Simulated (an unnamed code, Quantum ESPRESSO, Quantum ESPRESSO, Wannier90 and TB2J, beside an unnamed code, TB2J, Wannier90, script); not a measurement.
**CrB2: exchange couplings from Wannier functions**

How far can couplings from a Wannier model of CrB2 be trusted?

Calculated with Quantum ESPRESSO, Wannier90 and TB2J, beside the unnamed code; PBE, plane waves, collinear spins.

This account leaves out most program logs.

In doubt: couplings from runs with rigid moments are approximate, which would bear on exchange couplings and what follows from them.

## (1) The starting structure

Symmetry: P6/mmm, No. 191, hexagonal system. Conventional cell: a = 2.970 Å, b = 2.970 Å, c = 3.070 Å, α = 90.00°, β = 90.00°, γ = 120.00°. Nearest to Cr lie 12 B at 2.30 Å. Nearest to B lie 3 B at 1.71 Å and 6 Cr at 2.30 Å. Farther neighbours are not listed.

The cell is taken from the Crystallography Open Database. 

## (2) The magnetic state

Isotropic couplings come from the two spin channels of a collinear state, so this run has no spin–orbit coupling. It also sets the energy scale for the windows.

Starting order: parallel moments.

Input file scf.in:

```
&control
  calculation = 'scf', prefix = 'w', outdir = './tmp', pseudo_dir = './pseudo'
/
&system
  ibrav = 0, nat = 3, ntyp = 2
  ecutwfc = 71
  occupations = 'smearing', smearing = 'mp', degauss = 0.009996
  nbnd = 24
  nspin = 2
  starting_magnetization(1) = 0.268
/
&electrons
  conv_thr = 1e-09, mixing_beta = 0.4, mixing_mode = 'TF', electron_maxstep = 100
/
CELL_PARAMETERS angstrom
 2.97000000 0.00000000 0.00000000
 -1.48500000 2.57209545 0.00000000
 0.00000000 0.00000000 3.07000000
ATOMIC_SPECIES
 Cr 1.0 Cr.upf
 B 1.0 B.upf
ATOMIC_POSITIONS crystal
 Cr 0.00000000 0.00000000 0.00000000
 B 0.33333333 0.66666667 0.50000000
 B 0.66666667 0.33333333 0.50000000
K_POINTS automatic
 7 7 6 0 0 0
```

Command:

```
$ OMP_NUM_THREADS=1 mpirun -n 2 pw.x -nk 2 -in scf.in > scf.out
```

This step gave:

```
Fermi energy           : 16.55 eV
magnetization          : 1.68 μB
absolute magnetization : 1.86 μB
```

Spin moment in the sphere by atom:

```csv
atom,spin moment in the sphere (μB)
Cr1,1.62
B2,-0.03
B3,-0.03
```

The run ends ferromagnetic, in the typed pattern.

## (3) Non-self-consistent run

This interface needs every point of a uniform mesh, without symmetry, and many empty states for the outer window.

Input file nscf.in:

```
&control
  calculation = 'nscf', prefix = 'w', outdir = './tmp', pseudo_dir = './pseudo', verbosity = 'low'
/
&system
  ibrav = 0, nat = 3, ntyp = 2
  ecutwfc = 71
  occupations = 'smearing', smearing = 'mp', degauss = 0.009996
  nbnd = 40
  nspin = 2
  starting_magnetization(1) = 0.268
  nosym = .true., noinv = .true.
/
&electrons
  conv_thr = 1e-09, mixing_beta = 0.4, mixing_mode = 'TF', electron_maxstep = 100, diago_full_acc = .true.
/
CELL_PARAMETERS angstrom
 2.97000000 0.00000000 0.00000000
 -1.48500000 2.57209545 0.00000000
 0.00000000 0.00000000 3.07000000
ATOMIC_SPECIES
 Cr 1.0 Cr.upf
 B 1.0 B.upf
ATOMIC_POSITIONS crystal
 Cr 0.00000000 0.00000000 0.00000000
 B 0.33333333 0.66666667 0.50000000
 B 0.66666667 0.33333333 0.50000000
K_POINTS crystal
64
 0.0000000000 0.0000000000 0.0000000000 0.01562500
 0.0000000000 0.0000000000 0.2500000000 0.01562500
 0.0000000000 0.0000000000 0.5000000000 0.01562500
 ... (the rest of the uniform mesh)
```

Command:

```
$ OMP_NUM_THREADS=1 mpirun -n 2 pw.x -nk 2 -in nscf.in > nscf.out
```

## (4) The interface to Wannier90, spin up

Overlaps and projections are written for Wannier90; the same call with spin_component = 'down' serves the other channel.

Input file pw2wan.in:

```
&inputpp
  outdir = './tmp', prefix = 'w', seedname = 'w_up'
  write_mmn = .true., write_amn = .true., spin_component = 'up'
/
```

Command:

```
$ OMP_NUM_THREADS=1 mpirun -n 2 pw2wannier90.x -in pw2wan.in > pw2wannier90_up.out
```

## (5) Wannier90, spin up

The subspace is chosen for smoothness across the zone with the frozen states kept; with no localisation steps the functions are the projections of the trial orbitals on that subspace.

Input file w_up.win:

```
num_wann = 17
num_bands = 36
exclude_bands = 1-4
dis_win_max = 64.72
dis_froz_max = 18.55
dis_num_iter = 200
dis_conv_tol = 1e-7
dis_mix_ratio = 0.8
num_iter = 0
conv_tol = 1e-6
conv_window = 4
num_print_cycles = 50
guiding_centres = true
write_hr = true
write_xyz = true
begin projections
f=0.000000,0.000000,0.000000:s;p;d
f=0.333333,0.666667,0.500000:s;p
f=0.666667,0.333333,0.500000:s;p
end projections
begin unit_cell_cart
ang
 2.97000000 0.00000000 0.00000000
 -1.48500000 2.57209545 0.00000000
 0.00000000 0.00000000 3.07000000
end unit_cell_cart
begin atoms_frac
Cr 0.00000000 0.00000000 0.00000000
B 0.33333333 0.66666667 0.50000000
B 0.66666667 0.33333333 0.50000000
end atoms_frac
mp_grid = 4 4 4
begin kpoints
 0.0000000000 0.0000000000 0.0000000000
 0.0000000000 0.0000000000 0.2500000000
 0.0000000000 0.0000000000 0.5000000000
 ... (the rest of the uniform mesh)
end kpoints
```

Command:

```
$ OMP_NUM_THREADS=1 mpirun -n 2 wannier90.x w_up > wannier90_up.out
```

Numbers from this step:

```
gauge-invariant spread : 8.509 Å²
diagonal spread        : 3.72e-4 Å²
off-diagonal spread    : 6.661 Å²
total spread           : 15.17 Å²
```

Interpolated by postw90 (geninterp) along a path through the zone, the model misses the run's bands near the Fermi energy by 39 meV r.m.s. (193 meV at most).

## (6) Wannier90, spin down

w_dn.win is the same file as w_up.win; the overlaps are those of the other spin channel.

Command:

```
$ OMP_NUM_THREADS=1 mpirun -n 2 wannier90.x w_dn > wannier90_dn.out
```

Numbers from this step:

| Quantity | Value |
| --- | --- |
| gauge-invariant spread | 8.599 Å² |
| diagonal spread | 4.48e-4 Å² |
| off-diagonal spread | 6.944 Å² |
| total spread | 15.54 Å² |

Interpolated by postw90 (geninterp) along a path through the zone, the model misses the run's bands near the Fermi energy by 42 meV r.m.s. (213 meV at most).

## (7) Couplings by TB2J, mesh 5×5×5

TB2J builds Green's functions from the two spin models and rotates the on-site exchange splitting of each magnetic atom.

Command:

```
$ OMP_NUM_THREADS=1 wann2J.py --posfile POSCAR --efermi 16.5529 --kmesh 5 5 5 --elements Cr --prefix_up w_up --prefix_down w_dn --emin -15.9 --nz 60 --rcut 8 --np 1 --output_path TB2J_results > tb2j.out
```

exchange.out, its first lines:

```text
==========================================================================================
Information:
Exchange parameters generated by TB2J 0.9.22
 Input from collinear Wannier90 data.
 Tight binding data from ./.
 Prefix of wannier function files:w_up and w_dn.
Warning: Please check if the noise level of Wannier function Hamiltonian to make sure it is much smaller than the exchange values.

Wannier90 WS interpolation: global ndegen Wigner-Seitz weights (scheme 1).

==========================================================================================
Cell (Angstrom):
2.97000000  0.00000000  0.00000000
-1.48500000  2.57209545  0.00000000
0.00000000  0.00000000  3.07000000

==========================================================================================
Atoms:
(Note: charge and magmoms only count the wannier functions.)
Atom number        x             y             z       w_charge  w_magmom
Cr1             0.00000000    0.00000000    0.00000000    6.0940    1.7945
B1             -0.00000000    1.71473030    1.53500000    2.9941   -0.0495
B2              1.48500000    0.85736515    1.53500000    2.9941   -0.0495
Total                                                    12.0821    1.6955

==========================================================================================
Orbitals used in decomposition:
The name of the orbitals for the decomposition:
Cr1 : ['orb_1', 'orb_2', 'orb_3', 'orb_4', 'orb_5', 'orb_6', 'orb_7', 'orb_8', 'orb_9']

==========================================================================================
Exchange:
    i      j          R        J_iso(meV)          vector          distance(A)
----------------------------------------------------------------------------------------
   Cr1   Cr1   ( -1,  -1,   0) -0.4893   (-1.485, -2.572,  0.000)  2.970
J_iso: -0.4893
Combined J tensor (meV) [J = Jiso*I + DMI_antisymmetric + Jani_symmetric]:
[[-0.489  0.     0.   ]
 [ 0.    -0.489  0.   ]
 [ 0.     0.    -0.489]]
----------------------------------------------------------------------------------------
   Cr1   Cr1   (  0,  -1,   0) -0.1744   ( 1.485, -2.572,  0.000)  2.970
J_iso: -0.1744
Combined J tensor (meV) [J = Jiso*I + DMI_antisymmetric + Jani_symmetric]:
[[-0.174  0.     0.   ]
 [ 0.    -0.174  0.   ]
 [ 0.     0.    -0.174]]
----------------------------------------------------------------------------------------
   Cr1   Cr1   (  0,   1,   0) -0.1744   (-1.485,  2.572,  0.000)  2.970
J_iso: -0.1744
Combined J tensor (meV) [J = Jiso*I + DMI_antisymmetric + Jani_symmetric]:
[[-0.174  0.     0.   ]
 [ 0.    -0.174  0.   ]
 [ 0.     0.    -0.174]]
----------------------------------------------------------------------------------------
   Cr1   Cr1   (  1,   1,   0) -0.4893   ( 1.485,  2.572,  0.000)  2.970
J_iso: -0.4893
Combined J tensor (meV) [J = Jiso*I + DMI_antisymmetric + Jani_symmetric]:
[[-0.489  0.     0.   ]
 [ 0.    -0.489  0.   ]
```

## (8) Couplings by TB2J, mesh 9×9×7

A finer mesh tests the convergence of the sums.

Command:

```
$ OMP_NUM_THREADS=1 wann2J.py --posfile POSCAR --efermi 16.5529 --kmesh 9 9 7 --elements Cr --prefix_up w_up --prefix_down w_dn --emin -15.9 --nz 60 --rcut 8 --np 1 --output_path TB2J_results > tb2j.out
```

From the coarser to the finer mesh the mean of the nearest shell goes from -0.279 to 1.48 meV, so these sums are not converged.

## (9) The force theorem without a model

The same theorem can be summed over the plane-wave states with the whole exchange field, which needs no model and serves as the reference.

Input file input.yaml:

```yaml
crystal:
  lattice:
    - [2.97, 0.0, 0.0]
    - [-1.485, 2.5720954492, 0.0]
    - [0.0, 0.0, 3.07]
  atoms:
    - { symbol: Cr, position: [0.0, 0.0, 0.0], spin: 2.5 }
    - { symbol: B, position: [0.3333333333, 0.6666666667, 0.5] }
    - { symbol: B, position: [0.6666666667, 0.3333333333, 0.5] }
magnetization:
  spin_polarized: true
kpoints:
  mp_grid: { grid: [7, 7, 6] }
scf:
  occupations: { method: fermi_dirac, width: 0.1 }
  max_iter: 120
hamiltonian:
  xc: pbe
output:
  eigenstates:
    nscf_kmesh: { grid: [10, 10, 8] }
    top_band: c30
    exchange_couplings: { magnetic: [{ species: Cr }], moments: rigid }
```

Command:

```
$ dft run input.yaml --threads 2 --pin off --max-ram 5120MiB --backend cpu --events-out ev --progress --plain --runs-dir out
```

Run time: 2.9 s. Hardware: 2 threads; peak memory 0.38 GiB.

Both sets by shell (meV; means, or a range where the pairs of a shell differ clearly):

```csv
pair,distance (Å),pairs,TB2J,without a model
Cr-Cr,2.970,6,1.01 to 1.72,0.670
Cr-Cr,3.070,2,24.9,15.4
Cr-Cr,4.272,12,-3.68 to -3.38,-1.87
Cr-Cr,5.144,6,-2.49 to -2.33,-1.25
Cr-Cr,5.940,6,-1.63 to -1.37,-0.988
Cr-Cr,5.991,12,2.34 to 2.78,1.000
Cr-Cr,6.140,2,0.953,0.398
Cr-Cr,6.686,12,-0.218 to -0.178,-0.166
```

## (10) Results

| Item | Value |
| --- | --- |
| J of Cr-Cr at 3.070 Å, TB2J (E = −Σ J e·e, ordered pairs) | 24.9 meV |
| J of Cr-Cr at 3.070 Å, without a model | 15.4 meV |
| r.m.s. difference over the listed pairs | 69 % of the reference |

**Reading.** For the strongest shell of the reference, Cr-Cr at 3.070 Å, TB2J gives 24.9 meV and the sum without a model 15.4 meV; over all listed pairs the two differ by 69 % of the reference (r.m.s.). The TB2J set misses by more than a quarter, so it isn't confirmed. TB2J takes the on-site part of the exchange splitting and leaves out spin-dependent hoppings, so its couplings hang on the Wannier functions; known faults of TB2J with misplaced Wannier centres can add to a miss. The reference is free of that choice, but its convergence in the mesh wasn't tested. Potentials (norm-conserving and PAW), meshes and smearings (0.136 and 0.1 eV) differ too, and the largest site moments are 1.62 and 1.17 μB. Both rotate rigid moments at a frozen potential, which can miss size and sign. The typed state was kept; it was not shown to be the lowest, and a real sample may order otherwise.

[Logs and program files are shortened in this print: banners, set-up blocks, solver, clock and traceback lines can be left out without a mark of their own.]

[Logs are printed without paths, hosts, clocks, repeated set-up lines and the standing remarks that a program may print on its own settings, such as how far it seeks lower states.]

[Hosts, paths, dates, database ids (printed as entryN), source tags and the programs' standing remarks are cut or masked in the printed files.]

[Where a cell is said to come from a database of computed structures, the database is the Materials Project.]

[Lattice constants of own cells that a recipe calls measured were typed without a cited source.]

[This study's Quantum ESPRESSO runs used version 7.5.]
